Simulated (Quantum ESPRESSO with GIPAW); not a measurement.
# How 1H shifts follow the surroundings

All values are calculated: GIPAW with PBEsol, plane-wave PAW files from pslibrary 1.0.0 recipes, without spin-orbit coupling (Quantum ESPRESSO with GIPAW, a patched development version). Reference lines, from the same functional and files: 1H: δ = (29.71 − σ) / 1.204, zero at TMS, fitted to 11 measured values, from Ca(BH4)2, Ca(OH)2, CsH2PO4, LiBH4, LiH, MgH2, NaH, NaOH and NH4H2PO4, with a scatter of 0.61 ppm r.m.s., with σ taken with the shape term of a sphere. Kinds of site that fitted badly were split off after the misses were seen, so the scatter is that of the points kept. Spans are on the shift scale, from tensors without the shape term.

Some cells are computed entries of the Materials Project and may be hypothetical forms.

One H site from each crystal (a cation's neighbours lie within 1.2 to 1.3 times its shortest bond, with room for larger anions, an anion's are the cations that count it, and covalent partners count by their radii):

```
crystal  space group                       surroundings  neighbours  mean bond (Å)  δ_iso (ppm)  span (ppm)
  ScHO2       Cmc2_1  bound to O, H bond to O at 1.68 Å           1          1.013         8.39       19.66
 CH4N2O      P-42_1m  bound to N, H bond to O at 2.02 Å           1          1.026         5.56       13.44
ReH4NO4       I4_1/a  bound to N, H bond to O at 1.83 Å           1          1.044         5.50       16.39
 KHC3O2       P2_1/c                         bound to C           1          1.099         4.11        2.08
C3H9BO3       P6_3/m                         bound to C           1          1.101         3.00        8.60
C2H6O2S         Cmcm                         bound to C           1          1.100         2.33        6.02
Ca(OH)2        P-3m1                         bound to O           1          0.977         1.70       11.53
Al(OH)3          P-1  bound to O, H bond to O at 2.26 Å           1          0.977         1.45       13.54
   NaOH         Cmcm                         bound to O           1          0.976        -2.47       15.43
```

Ranges by kind of site: N: 5.50 to 5.56 ppm (2 sites); C: 2.33 to 4.11 ppm (3 sites); O: -2.47 to 8.39 ppm (4 sites).

**Question.** Estimate the values for two more sites:

```
  crystal  space group                       surroundings  neighbours  mean bond (Å)
 Li2H2SO5         P2_1  bound to O, H bond to O at 1.85 Å           1          0.991
BaH4Br2O2         C2/c                         bound to O           1          0.995
```

Calculated:

```
  crystal  space group                       surroundings  neighbours  mean bond (Å)  δ_iso (ppm)  span (ppm)
 Li2H2SO5         P2_1  bound to O, H bond to O at 1.85 Å           1          0.991         4.56       22.06
BaH4Br2O2         C2/c                         bound to O           1          0.995         4.22       20.76
```

Li2H2SO5 (P2_1) lies inside the range of the 4 listed sites of the same kind. BaH4Br2O2 (C2/c) lies inside the range of the 4 listed sites of the same kind.

Wall times in the study that this comes from, which may hold more runs than are used here (PBEsol), on shared hosts:

| program | run | formula | atoms | k-mesh | cutoff | hardware | runs | wall time |
| --- | --- | --- | --- | --- | --- | --- | --- | --- |
| Quantum ESPRESSO's pw.x | SCF | various | 5 to 32 | 3×3×2 to 6×6×5 | 55 Ry to 65 Ry | 4 MPI ranks of Arm Neoverse V1 | 8 | 28 s to 5.9 min each |
| Quantum ESPRESSO's gipaw.x | NMR shieldings | various | 5 to 32 | 3×3×2 to 7×7×7 | 55 Ry to 75 Ry | 4 MPI ranks of Arm Neoverse V1 | 9 | 2.2 to 72 min each |
| Quantum ESPRESSO | SCF | NaHO | 6 | 7×7×7 | 75 Ry | 4 MPI ranks of Arm Neoverse V1 | 1 | 1.7 min |
| Quantum ESPRESSO's gipaw.x | NMR shieldings | ReH4NO4; H6C2SO2 | 20 to 22 | 3×3×2 to 3×3×3 | 55 Ry to 60 Ry | 4 MPI ranks of Arm Neoverse V2 | 2 | 5.5 to 20 min each |
| Quantum ESPRESSO's pw.x | SCF | H6C2SO2 | 22 | 3×3×2 | 55 Ry | 4 MPI ranks of Arm Neoverse V2 | 1 | 82 s |

Each time is that of one step. Some steps read the files of earlier runs, which need not all be listed here.

[Logs are printed without paths, hosts, clocks, repeated set-up lines and the standing remarks that a program may print on its own settings, such as how far it seeks lower states.]

[Hosts, paths, dates, database ids (printed as entryN), source tags and the programs' standing remarks are cut or masked in the printed files.]

[This study's Quantum ESPRESSO runs used a patched development version (8.0dev).]
